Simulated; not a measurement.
# Charge state −1 of V_Mg in MgF2 (P4_2/mnm)

One charge state (−1) of a vacancy in MgF2 (P4_2/mnm), run in a cell of 96 host atoms with 1 Mg taken out.

Calculated with an electronic-structure code; plane-wave PAW DFT, PBEsol; relaxation and single points of a defect supercell at fixed charge in a uniform background.

## Step 1: Set-up

The cell holds 95 atoms: 31 Mg and 64 F. Cell: a = 11.119 Å, b = 11.119 Å, c = 13.122 Å, α = 53.8°, β = 53.8°, γ = 72.3°. It derives from MgF2 (space group P4_2/mnm). Nearest the centre at fractional (0.500, 0.500, 0.500): F77 at 1.99 Å, F92 at 1.99 Å, F24 at 2.00 Å, F20 at 2.00 Å, F79 at 2.00 Å, F83 at 2.00 Å, Mg16 at 3.06 Å, Mg76 at 3.06 Å. The cell carries charge −1.

Known beforehand: the electronic dielectric constant, (2.03, 2.03, 2.06), and the static one, (5.73, 5.73, 4.84), from a response run on this crystal (DFPT, PBEsol) at that run's own cell.

The cell's shortest repeat is 11.1 Å.

Spin is on, and the cell's moment is fixed at 1 μB.

## Step 2: Relaxing the atoms, PBEsol

Random displacements of about 0.05 Å break the site symmetry at the start, so that the relaxation can reach a distorted minimum if there is one. Forces are taken at one point at (¼, ¼, ¼). The cell holds 1 electron more than the neutral one, with a uniform background that keeps it neutral on the whole. The electron count is odd, so at least one spin is unpaired; this run locks the moment at 1 μB.

qm1_M1.relax/input.yaml

```yaml
crystal:
  lattice:
    - [0.0, 9.27873723, 6.12728237]
    - [9.27873723, 0.0, 6.12728237]
    - [9.27873723, 9.27873723, 0.0]
  atoms:
    - { symbol: Mg, position: [0.125, 0.125, 0.125] }
    - { symbol: Mg, position: [0.375, 0.375, 0.375] }
[... 11 atom lines left out ...]
    - { symbol: Mg, position: [0.375, 0.375, 0.875] }
[... 1 atom line left out ...]
    - { symbol: Mg, position: [0.25, 0.25, 0.75] }
[... 1 atom line left out ...]
    - { symbol: F, position: [0.25, 0.25, 0.59826869] }
[... 1 atom line left out ...]
    - { symbol: F, position: [0.47326869, 0.27673131, 0.625] }
[... 1 atom line left out ...]
    - { symbol: F, position: [0.25, 0.25, 0.90173131] }
[... 1 atom line left out ...]
    - { symbol: F, position: [0.27673131, 0.47326869, 0.625] }
[... 1 atom line left out ...]
    - { symbol: Mg, position: [0.375, 0.875, 0.375] }
[... 1 atom line left out ...]
    - { symbol: Mg, position: [0.25, 0.75, 0.25] }
    - { symbol: F, position: [0.0, 0.5, 0.34826869] }
[... 1 atom line left out ...]
    - { symbol: F, position: [0.22326869, 0.52673131, 0.375] }
    - { symbol: F, position: [0.47326869, 0.77673131, 0.125] }
    - { symbol: F, position: [0.0, 0.5, 0.15173131] }
    - { symbol: F, position: [0.25, 0.75, 0.40173131] }
[... 2 atom lines left out ...]
    - { symbol: Mg, position: [0.125, 0.625, 0.625] }
[... 2 atom lines left out ...]
    - { symbol: Mg, position: [0.25, 0.75, 0.75] }
    - { symbol: F, position: [0.0, 0.5, 0.84826869] }
    - { symbol: F, position: [0.25, 0.75, 0.59826869] }
    - { symbol: F, position: [0.22326869, 0.52673131, 0.875] }
    - { symbol: F, position: [0.47326869, 0.77673131, 0.625] }
    - { symbol: F, position: [0.0, 0.5, 0.65173131] }
[... 4 atom lines left out ...]
    - { symbol: Mg, position: [0.875, 0.375, 0.375] }
[... 1 atom line left out ...]
    - { symbol: Mg, position: [0.75, 0.25, 0.25] }
    - { symbol: F, position: [0.5, 0.0, 0.34826869] }
[... 4 atom lines left out ...]
    - { symbol: F, position: [0.75, 0.25, 0.40173131] }
    - { symbol: F, position: [0.52673131, 0.22326869, 0.375] }
    - { symbol: F, position: [0.77673131, 0.47326869, 0.125] }
    - { symbol: Mg, position: [0.625, 0.125, 0.625] }
[... 2 atom lines left out ...]
    - { symbol: Mg, position: [0.75, 0.25, 0.75] }
    - { symbol: F, position: [0.5, 0.0, 0.84826869] }
    - { symbol: F, position: [0.75, 0.25, 0.59826869] }
[... 2 atom lines left out ...]
    - { symbol: F, position: [0.5, 0.0, 0.65173131] }
[... 1 atom line left out ...]
    - { symbol: F, position: [0.52673131, 0.22326869, 0.875] }
    - { symbol: F, position: [0.77673131, 0.47326869, 0.625] }
    - { symbol: Mg, position: [0.625, 0.625, 0.125] }
[... 2 atom lines left out ...]
    - { symbol: Mg, position: [0.75, 0.75, 0.25] }
    - { symbol: F, position: [0.5, 0.5, 0.34826869] }
    - { symbol: F, position: [0.75, 0.75, 0.09826869] }
    - { symbol: F, position: [0.72326869, 0.52673131, 0.375] }
[... 1 atom line left out ...]
    - { symbol: F, position: [0.5, 0.5, 0.15173131] }
    - { symbol: F, position: [0.75, 0.75, 0.40173131] }
    - { symbol: F, position: [0.52673131, 0.72326869, 0.375] }
[... 1 atom line left out ...]
    - { symbol: Mg, position: [0.625, 0.625, 0.625] }
[... 2 atom lines left out ...]
    - { symbol: F, position: [0.5, 0.5, 0.84826869] }
[... 3 atom lines left out ...]
    - { symbol: F, position: [0.5, 0.5, 0.65173131] }
[... 2 atom lines left out ...]
    - { symbol: F, position: [0.77673131, 0.97326869, 0.625] }
  host:
    repeats: [2, 2, 2]
    atoms:
      - { symbol: Mg, position: [0.25, 0.25, 0.25] }
      - { symbol: Mg, position: [0.75, 0.75, 0.75] }
      # ... 10 more atoms of the perfect host
total_charge: -1
basis:
  ecutwfc: 420
  xc_grid: 2
hamiltonian:
  xc: pbesol
  pseudopotentials: { kind: paw, paw: { folder: soft_1 }, xc_functional: pbe }
kpoints:
  mp_grid: { grid: [1, 1, 1], shift: [0.25, 0.25, 0.25] }
magnetization:
  spin_polarized: true
  initial_magnetization: 1
  spin_locking: { lock_magnetization: hard }
scf:
  occupations: { method: fixed }
  max_iter: 80
output:
  forces: true
  charged_corrections:
    epsilon: [2.03, 2.03, 2.06]
    static_epsilon: [5.73, 5.73, 4.84]
    defect_position: [0.5, 0.5, 0.5]
relax:
  f_tol: 0.02
  max_steps: 80
  random_displacement: { amplitude: 0.05, seed: 5771 }
checkpoint:
  write: "../qm1_M1.relax.run"
  compress: false
  write_wavefunctions: true
  write_every: 100000
```

Started as:

```console
> dft run input.yaml --threads 8 --pin off --max-ram 15073MiB --backend cpu --events-out ev --progress --plain --runs-dir out
```

Numbers of over 12 decimals in the logs are rounded to 6 here.

Log:

```text
[... repeated set-up lines and file paths are left out, and long positions are rounded to six places ...]
Engine: dft, aarch64-unknown-linux-gnu
Pseudopotentials: kind: paw
Pseudopotential: Mg, paw, valence charge 10, recommended cutoff 420 eV (normal), soft_1/Mg.paw
Pseudopotential: F, paw, valence charge 7, recommended cutoff 420 eV (normal), soft_1/F.paw
Functional definition: PBEsol
  exchange = pbesol_x
  correlation = pbesol_c
Crystal: 95 atoms, lattice volume = 1055.056 Å³
Basis set: ecut = 420 eV, 20593 PW (Γ), exchange–correlation on 150×150×180 points (8 copies of the dense FFT grid, shifted against one another)
Bands: 475, of which v1, the nominal top of the filled ones, is band 380 counted from 1 (379 counted from 0)
Symmetry: 1 space group operations
k-points: 1
Non-local potential: Mg, projectors of the file, l = 0: 3, l = 1: 2, l = 2: 1
Non-local potential: F, projectors of the file, l = 0: 2, l = 1: 2, l = 2: 1
PAW form: soft (Blöchl's): semilocal exchange-correlation on the pseudo side does not see the compensation charge
PAW frozen core: Mg, regenerated for the run's functional, and the local potential with it (the file was generated under x = pbe(κ = 0.804, μ = 0.219515), c = pbe(β = 0.066725))
PAW frozen core: F, regenerated for the run's functional, and the local potential with it (the file was generated under x = pbe(κ = 0.804, μ = 0.219515), c = pbe(β = 0.066725))
PAW one-centre angular grid: Mg, 110 points (default); XC on 64 Gauss nodes
PAW one-centre angular grid: F, 110 points (default); XC on 64 Gauss nodes
Initial density: superposition of atomic densities (chi_scale 0.1, normalization cell, long waves kept (reshape's long-wave potential 0.59 eV rms))
Starting moments: Σ|m| = 1 μB on 95 of 95 sites
Initial wavefunctions: pseudopotential atomic-orbital guess
Functional: x = pbesol(κ = 0.804, μ = 0.123457), c = pbesol(β = 0.046)
SCF iter   1: F=—  HF=-110679.139270 eV  |F-HF|=—  |Δ(HF+E_count)|=         —  Δρ=5.99e-2 (↑5.68e-2 ↓5.99e-2)  dr2=9.74e1  dr2_m=3.85e-1  M=1.000 μB ∫|m|=1.081 μB  β_m=0.30  ethr=3.10e-3  ⟨swp⟩=5.0  Hψ=2802  notcnv=0  defer=186
preconditioner: auto → Resta (q_TF=auto, 2.583 Å⁻¹)  ε∞=3.0  [insulator: Δε(μ)=0.161 eV  Ē_g=18.176 eV  n_scr=312 (ndim 8)  ℏωp=25.8 eV  f_vac=0.009  ε∞_Penn≈3.0]
spin=Collinear: Resta preconditioning applied to the charge; magnetization (m = ρ↑ − ρ↓) channel mixes plain (no charge-response kernel on spin).
SCF iter   2: F=—  HF=-110656.758661 eV  |F-HF|=—  |Δ(HF+E_count)|=    2.24e1  Δρ=3.58e-2 (↑3.27e-2 ↓3.58e-2)  dr2=3.83e1  dr2_m=3.70e-1  M=1.000 μB ∫|m|=1.078 μB  β_m=0.48  ethr=3.10e-3  ⟨swp⟩=2.0  Hψ=1724  notcnv=0  defer=178
SCF iter   3: F=—  HF=-110648.853208 eV  |F-HF|=—  |Δ(HF+E_count)|=    7.91e0  Δρ=3.19e-2 (↑1.32e-2 ↓3.19e-2)  dr2=1.75e1  dr2_m=1.45e0  M=1.000 μB ∫|m|=1.146 μB  β_m=0.47  ethr=3.10e-3  ⟨swp⟩=3.0  Hψ=1726  notcnv=0  defer=187
SCF iter   4: F=—  HF=-110646.402066 eV  |F-HF|=—  |Δ(HF+E_count)|=    2.45e0  Δρ=1.90e-2 (↑7.06e-3 ↓1.90e-2)  dr2=5.55e0  dr2_m=6.73e-1  M=1.000 μB ∫|m|=1.115 μB  β_m=0.50  ethr=2.30e-3  ⟨swp⟩=2.0  Hψ=1420  notcnv=0  defer=183
SCF iter   5: F=—  HF=-110646.227267 eV  |F-HF|=—  |Δ(HF+E_count)|=   1.75e-1  Δρ=2.06e-2 (↑5.81e-3 ↓2.06e-2)  dr2=5.86e0  dr2_m=7.15e-1  M=1.000 μB ∫|m|=1.126 μB  β_m=0.41  ethr=7.31e-4  ⟨swp⟩=2.0  Hψ=1414  notcnv=0  defer=187
SCF iter   6: F=—  HF=-110645.680449 eV  |F-HF|=—  |Δ(HF+E_count)|=   5.47e-1  Δρ=1.69e-2 (↑2.79e-3 ↓1.69e-2)  dr2=3.35e0  dr2_m=6.05e-1  M=1.000 μB ∫|m|=1.115 μB  β_m=0.35  ethr=7.31e-4  ⟨swp⟩=2.0  Hψ=1292  notcnv=0  defer=187
SCF iter   7: F=—  HF=-110645.500999 eV  |F-HF|=—  |Δ(HF+E_count)|=   1.79e-1  Δρ=1.00e-2 (↑2.27e-3 ↓1.00e-2)  dr2=8.59e-1  dr2_m=2.40e-1  M=1.000 μB ∫|m|=1.088 μB  β_m=0.55  ethr=4.42e-4  ⟨swp⟩=2.0  Hψ=1106  notcnv=0  defer=185
SCF iter   8: F=—  HF=-110645.652916 eV  |F-HF|=—  |Δ(HF+E_count)|=   1.52e-1  Δρ=2.02e-2 (↑2.34e-3 ↓2.02e-2)  dr2=4.45e0  dr2_m=9.12e-1  M=1.000 μB ∫|m|=1.123 μB  β_m=0.42  ethr=1.13e-4  ⟨swp⟩=2.5  Hψ=1293  notcnv=0  defer=187  recentre
SCF iter   9: F=—  HF=-110645.594774 eV  |F-HF|=—  |Δ(HF+E_count)|=   5.81e-2  Δρ=1.31e-2 (↑1.48e-3 ↓1.31e-2)  dr2=1.85e0  dr2_m=3.67e-1  M=1.000 μB ∫|m|=1.106 μB  β_m=0.35  ethr=1.13e-4  ⟨swp⟩=2.0  Hψ=1171  notcnv=0  defer=187
SCF iter  10: F=—  HF=-110645.474957 eV  |F-HF|=—  |Δ(HF+E_count)|=   1.20e-1  Δρ=3.95e-3 (↑7.86e-4 ↓3.95e-3)  dr2=1.74e-1  dr2_m=3.72e-2  M=1.000 μB ∫|m|=1.076 μB  β_m=0.33  ethr=1.13e-4  ⟨swp⟩=2.0  Hψ=1286  notcnv=0  defer=185
SCF iter  11: F=—  HF=-110645.486017 eV  |F-HF|=—  |Δ(HF+E_count)|=   1.11e-2  Δρ=5.30e-3 (↑4.37e-4 ↓5.30e-3)  dr2=2.87e-1  dr2_m=6.63e-2  M=1.000 μB ∫|m|=1.080 μB  β_m=0.34  ethr=2.29e-5  ⟨swp⟩=2.0  Hψ=1106  notcnv=0  defer=187
SCF iter  12: F=—  HF=-110645.483165 eV  |F-HF|=—  |Δ(HF+E_count)|=   2.85e-3  Δρ=3.40e-3 (↑3.32e-4 ↓3.40e-3)  dr2=1.13e-1  dr2_m=2.78e-2  M=1.000 μB ∫|m|=1.078 μB  β_m=0.45  ethr=2.29e-5  ⟨swp⟩=2.0  Hψ=774  notcnv=0  defer=181
SCF iter  13: F=—  HF=-110645.486938 eV  |F-HF|=—  |Δ(HF+E_count)|=   3.77e-3  Δρ=3.69e-3 (↑2.23e-4 ↓3.69e-3)  dr2=1.41e-1  dr2_m=3.14e-2  M=1.000 μB ∫|m|=1.079 μB  β_m=0.37  ethr=1.48e-5  ⟨swp⟩=2.0  Hψ=1166  notcnv=0  defer=187
SCF iter  14: F=—  HF=-110645.485349 eV  |F-HF|=—  |Δ(HF+E_count)|=   1.59e-3  Δρ=3.20e-3 (↑1.26e-4 ↓3.20e-3)  dr2=1.04e-1  dr2_m=2.43e-2  M=1.000 μB ∫|m|=1.079 μB  β_m=0.32  ethr=1.48e-5  ⟨swp⟩=2.0  Hψ=774  notcnv=0  defer=184
SCF iter  15: F=—  HF=-110645.482811 eV  |F-HF|=—  |Δ(HF+E_count)|=   2.54e-3  Δρ=1.27e-3 (↑9.03e-5 ↓1.27e-3)  dr2=1.62e-2  dr2_m=3.80e-3  M=1.000 μB ∫|m|=1.077 μB  β_m=0.49  ethr=1.36e-5  ⟨swp⟩=1.5  Hψ=773  notcnv=0  defer=178
SCF iter  16: F=—  HF=-110645.482720 eV  |F-HF|=—  |Δ(HF+E_count)|=   9.08e-5  Δρ=6.11e-4 (↑3.32e-5 ↓6.11e-4)  dr2=3.73e-3  dr2_m=8.91e-4  M=1.000 μB ∫|m|=1.077 μB  β_m=0.43  ethr=2.13e-6  ⟨swp⟩=1.0  Hψ=772  notcnv=0  defer=178
SCF iter  17: F=—  HF=-110645.483230 eV  |F-HF|=—  |Δ(HF+E_count)|=   5.10e-4  Δρ=1.92e-4 (↑2.53e-5 ↓1.92e-4)  dr2=3.81e-4  dr2_m=8.54e-5  M=1.000 μB ∫|m|=1.077 μB  β_m=0.37  ethr=4.91e-7  ⟨swp⟩=1.5  Hψ=871  notcnv=0  defer=178
SCF iter  18: F=—  HF=-110645.483235 eV  |F-HF|=—  |Δ(HF+E_count)|=   5.02e-6  Δρ=1.61e-4 (↑1.33e-5 ↓1.61e-4)  dr2=2.30e-4  dr2_m=6.17e-5  M=1.000 μB ∫|m|=1.077 μB  β_m=0.30  ethr=5.02e-8  ⟨swp⟩=2.0  Hψ=986  notcnv=0  defer=178
SCF iter  19: F=—  HF=-110645.483227 eV  |F-HF|=—  |Δ(HF+E_count)|=   7.74e-6  Δρ=6.75e-5 (↑9.68e-6 ↓6.75e-5)  dr2=4.18e-5  dr2_m=1.14e-5  M=1.000 μB ∫|m|=1.077 μB  β_m=0.47  ethr=3.03e-8  ⟨swp⟩=1.0  Hψ=893  notcnv=0  defer=178
[...]
SCF iter  25: F=—  HF=-110646.960180 eV  |F-HF|=—  |Δ(HF+E_count)|=   3.20e-9  Δρ=1.05e-5 (↑4.82e-7 ↓1.05e-5)  dr2=1.11e-6  dr2_m=2.68e-7  M=1.000 μB ∫|m|=1.076 μB  β_m=0.12  ethr=6.40e-11  ⟨swp⟩=1.0  Hψ=772  notcnv=0  defer=178  recentre
iter 26 did not close the SCF: its close was put off for a magnetic moment that had not settled (scf_convergence_deferred on its scf_iter line)
SCF iter  26: F=-110646.960180 eV  HF=-110646.960180 eV  |F-HF|=8.53e-9  |Δ(HF+E_count)|=   7.49e-9  Δρ=1.22e-6 (↑4.31e-7 ↓1.22e-6)  dr2=1.89e-8  dr2_m=3.41e-9  M=1.000 μB ∫|m|=1.076 μB  β_m=0.19  ethr=1.32e-11  ⟨swp⟩=2.0  Hψ=2116  notcnv=0
iter 27 did not close the SCF: its close was put off for a magnetic moment that had not settled (scf_convergence_deferred on its scf_iter line)
SCF iter  27: F=-110646.960180 eV  HF=-110646.960180 eV  |F-HF|=1.79e-8  |Δ(HF+E_count)|=   1.95e-9  Δρ=1.77e-6 (↑3.02e-7 ↓1.77e-6)  dr2=2.76e-8  dr2_m=7.82e-9  M=1.000 μB ∫|m|=1.076 μB  β_m=0.30  ethr=2.49e-12  ⟨swp⟩=1.0  Hψ=1939  notcnv=0
iter 28 did not close the SCF: its close was put off for a magnetic moment that had not settled (scf_convergence_deferred on its scf_iter line)
SCF iter  28: F=-110646.960180 eV  HF=-110646.960180 eV  |F-HF|=7.15e-8  |Δ(HF+E_count)|=   2.31e-9  Δρ=2.96e-6 (↑1.87e-7 ↓2.96e-6)  dr2=8.80e-8  dr2_m=2.08e-8  M=1.000 μB ∫|m|=1.076 μB  β_m=0.21  ethr=2.49e-12  ⟨swp⟩=1.0  Hψ=1939  notcnv=0  recentre
iter 29 did not close the SCF: its close was put off for a magnetic moment that had not settled (scf_convergence_deferred on its scf_iter line)
SCF iter  29: F=-110646.960180 eV  HF=-110646.960180 eV  |F-HF|=4.22e-8  |Δ(HF+E_count)|=  2.91e-10  Δρ=2.28e-6 (↑1.70e-7 ↓2.28e-6)  dr2=5.24e-8  dr2_m=1.25e-8  M=1.000 μB ∫|m|=1.076 μB  β_m=0.15  ethr=2.49e-12  ⟨swp⟩=1.0  Hψ=1931  notcnv=0
iter 30 did not close the SCF: its close was put off for a magnetic moment that had not settled (scf_convergence_deferred on its scf_iter line)
SCF iter  30: F=-110646.960180 eV  HF=-110646.960180 eV  |F-HF|=2.46e-9  |Δ(HF+E_count)|=  5.82e-11  Δρ=6.17e-7 (↑1.07e-7 ↓6.17e-7)  dr2=3.44e-9  dr2_m=9.57e-10  M=1.000 μB ∫|m|=1.076 μB  β_m=0.18  ethr=2.49e-12  ⟨swp⟩=1.0  Hψ=1927  notcnv=0
SCF iter  31: F=-110646.960180 eV  HF=-110646.960180 eV  |F-HF|=1.31e-10  |Δ(HF+E_count)|=  5.82e-11  Δρ=2.10e-7 (↑6.78e-8 ↓2.10e-7)  dr2=3.88e-10  dr2_m=1.07e-10  M=1.000 μB ∫|m|=1.076 μB  ethr=1.00e-12  ⟨swp⟩=1.0  Hψ=1730  notcnv=0
SCF 6 converged in 31 iterations: F = -110646.960180 eV  dr2 = 3.88e-10
relax step   6: F+E_penalty+E_count = -110646.96017974 eV  Δ(F+E_penalty+E_count) = -1.553e-3 eV  max|allowed force component| = 5.110e-3 eV/Å  Δτ_max = 0.0092 Å  (31 SCF iters, accepted)
NSCF: frozen V_eff on 1 k-points
the band table was solved once a step of the walk had ended and its energy, with any forces and stress, was formed, with the checks that follow a solve (3862 applications of the Hamiltonian). They found nothing against the state; [...]
SCF converged after 31 iterations
Stability checked in part: among states of this total moment the steps that led to this state did not find it unstable. No probe was made; neither looks for a lower state of another moment (fixed_total_moment; see scf.lower_state_search)
Magnetization: 1.0000 μB (380.0000 up, 379.0000 down)
Absolute magnetization: 1.0771 μB (∫|ρ↑−ρ↓|, with the PAW one-centre terms)
Spin contamination: 0.0008 ħ² per cell (⟨S²⟩ above its minimum at these occupations)
Per-site moments (μB) at R_I (Å): [(-2.8720910302115543e-5, 0.816258), (-0.000301862, 0.798807), (-6.654662131286761e-6, 0.823048), [... 92 left out ...]
Free energy (F): -110646.960180 eV
Harris-Foulkes:  -110646.960180 eV  (|F-HF|=1.31e-10)
Internal energy: -110646.960180 eV  (E = F + TS)
E sigma→0 (E₀):  -110646.960180 eV
Fermi energy:    2.317374 (↑ 2.170544, ↓ 2.317374) eV
--- Per-component energies (eV) ---
  E_band       = -13004.610543
  E_kinetic    = 14929.510630
  E_local      = -88159.172920  (includes V_loc(G=0)·N_el)
  E_nonlocal   = 11658.648331
  E_hartree    = 30961.900360
  E_xc         = -5721.178368
  E_vxc        = -7389.474595  (∫ρ·V_xc dr)
  E_paw        = -21673.715277  (= ΣΔE_a)
  E_vpaw       = -5967.963113  (= ΣTr[D̂ρ^β])
  E_aug_tail   = 0.040340  (compensation charges beyond the density's cutoff)
  E_ewald      = -52647.534340
  E_core_change = 4.541062  (= ΣΔE_core)
  E_smearing   = -0.000000  (= −TS)
  E_closure    = 0.000000  (closes the sum)
  E_deformation_potential = -12.602129  (in the stress; not in F)
  Σ components = -110646.960180   (vs F -110646.960180, Δ=0.00e0)
--- Forces (eV/Å), atoms counted from 1 ---
  atom   1  Mg     0.00129789     0.00124765     0.00252394
  atom   2  Mg     0.00043738    -0.00075139    -0.00156784
  [... 13 atoms left out ...]
  atom  16  Mg    -0.00392048    -0.00009006    -0.00006158
  [... 3 atoms left out ...]
  atom  20  F      0.00158412     0.00212591    -0.00222180
  [... 3 atoms left out ...]
  atom  24  F      0.00496955    -0.00086403     0.00019649
  [... 17 atoms left out ...]
  atom  42  F     -0.00182548     0.00181360     0.00140742
  [... 15 atoms left out ...]
  atom  58  F     -0.00039556    -0.00089227    -0.00054183
  [... 17 atoms left out ...]
  atom  76  Mg    -0.00089482     0.00269481    -0.00119882
  atom  77  F     -0.00040107     0.00051140    -0.00378436
  [... 1 atom left out ...]
  atom  79  F     -0.00238712    -0.00146678     0.00187385
  [... 3 atoms left out ...]
  atom  83  F      0.00006835    -0.00339278     0.00049978
  [... 8 atoms left out ...]
  atom  92  F     -0.00102364    -0.00236607     0.00510949
  [... 3 atoms left out ...]
  max |Σ_I F_I| component: 9.85e-6 eV/Å
--- Charged-cell corrections in eV (Makov–Payne, q = -1.000 e, ε = [5.730, 5.730, 4.840]) ---
  F (periodic)     = -110646.960180  (uncorrected; the corrections below are reported, never added to it)
  E_corr1          = +0.377146  (monopole, q²α_M/2ε̄L, of the cell on which ε is isotropic)
  F Makov-Payne    = -110646.583033  (F + E_corr1; no measured alignment; for a localised charge, not one spread in a band: unchecked)
  no potential alignment in this run, which stands beside a crystal: run the host's input off dft write-host-input, and read the two finished runs by dft place-levels (neither reads a slab, a wire or a sheet, whose cell leaves a vacuum)
--- Band table (eV) ---
  k-point 0 ↑: bands = ["-68.6347", "-68.6010", "-68.6009", "-68.5939", [... 467 left out ...] "17.5777", "17.5986", "17.6316", "17.6599"]
  k-point 0 ↓: bands = ["-68.6347", "-68.6010", "-68.6009", "-68.5939", [... 467 left out ...] "17.5797", "17.6007", "17.6408", "17.6637"]
--- Relaxed structure (6 steps of the walk, 5 accepted, 0 SCFs on fresh bases) ---
  F+E_penalty+E_count = -110646.96017974 eV   max|allowed force component| = 5.110e-3 eV/Å
  atoms:
    - { symbol: Mg, position: [0.124699, 0.125348, 0.124802] }
    - { symbol: Mg, position: [0.375378, 0.376005, 0.376965] }
    [... 13 atoms left out ...]
    - { symbol: Mg, position: [0.254592, 0.255293, 0.744767] }
    [... 3 atoms left out ...]
    - { symbol: F, position: [0.467707, 0.254905, 0.638905] }
    [... 3 atoms left out ...]
    - { symbol: F, position: [0.254173, 0.468340, 0.639013] }
    [... 17 atoms left out ...]
    - { symbol: F, position: [0.244390, 0.754823, 0.598927] }
    [... 15 atoms left out ...]
    - { symbol: F, position: [0.754423, 0.245395, 0.401214] }
    [... 17 atoms left out ...]
    - { symbol: Mg, position: [0.744239, 0.744971, 0.255375] }
    - { symbol: F, position: [0.499097, 0.499868, 0.344900] }
    [... 1 atom left out ...]
    - { symbol: F, position: [0.744631, 0.531855, 0.361153] }
    [... 3 atoms left out ...]
    - { symbol: F, position: [0.531172, 0.745409, 0.361152] }
    [... 8 atoms left out ...]
    - { symbol: F, position: [0.499723, 0.500315, 0.655304] }
    [... 3 atoms left out ...]
```

The job ended after 7 min (8 threads of Arm Neoverse V1, shared host; peak memory 5.5 GiB).

Relaxation path:

| step | energy less that of the first step (eV) | largest force component (eV/Å) |
| --- | --- | --- |
| 1 | 0.0000 | 1.2803 |
| 2 | -0.8268 | 0.8694 |
| 3 | -1.4754 | 0.0272 |
| 4 | -1.4754 | 0.0272 |
| 5 | -1.4255 | 0.1709 |
| 6 | -1.4770 | 0.0051 |

Relaxation step 5 was tried and not accepted.

The atoms that moved most (Å, from the sites as typed, ahead of the random displacement, the mean shift of all atoms taken out):

| atom | dx | dy | dz | length |
| --- | --- | --- | --- | --- |
| F83 | 0.075 | -0.083 | 0.166 | 0.200 |
| F24 | 0.083 | -0.075 | -0.165 | 0.199 |
| F79 | -0.083 | 0.074 | 0.165 | 0.199 |
| F20 | -0.075 | 0.082 | -0.165 | 0.199 |
| F53 | 0.057 | -0.039 | 0.017 | 0.071 |
| F69 | -0.057 | 0.039 | -0.017 | 0.071 |
| F45 | 0.039 | -0.057 | -0.017 | 0.071 |
| F29 | -0.039 | 0.056 | 0.017 | 0.070 |

The largest force component ends at 0.0051 eV/Å, within the tolerance of 0.02 eV/Å. The energy fell by 1.48 eV, counted from the randomly displaced start.

The atoms nearest to the centre after the run:

| atom | distance (Å) |
| --- | --- |
| F92 | 2.038 |
| F77 | 2.042 |
| F79 | 2.195 |
| F20 | 2.200 |
| F83 | 2.202 |
| F24 | 2.206 |
| Mg76 | 2.998 |
| Mg16 | 3.003 |

[end of part 1 of 2]

[Logs are printed without paths, hosts, clocks, repeated set-up lines and the standing remarks that a program may print on its own settings, such as how far it seeks lower states.]

[Hosts, paths, dates, database ids (printed as entryN), source tags and the programs' standing remarks are cut or masked in the printed files.]

[A defect's name tells the site on which it was built; relaxed atoms can leave that site.]

[For some hosts the program warned that the k-mesh of the response run may be too coarse for force constants and the static dielectric constant; such warnings are not shown here.]
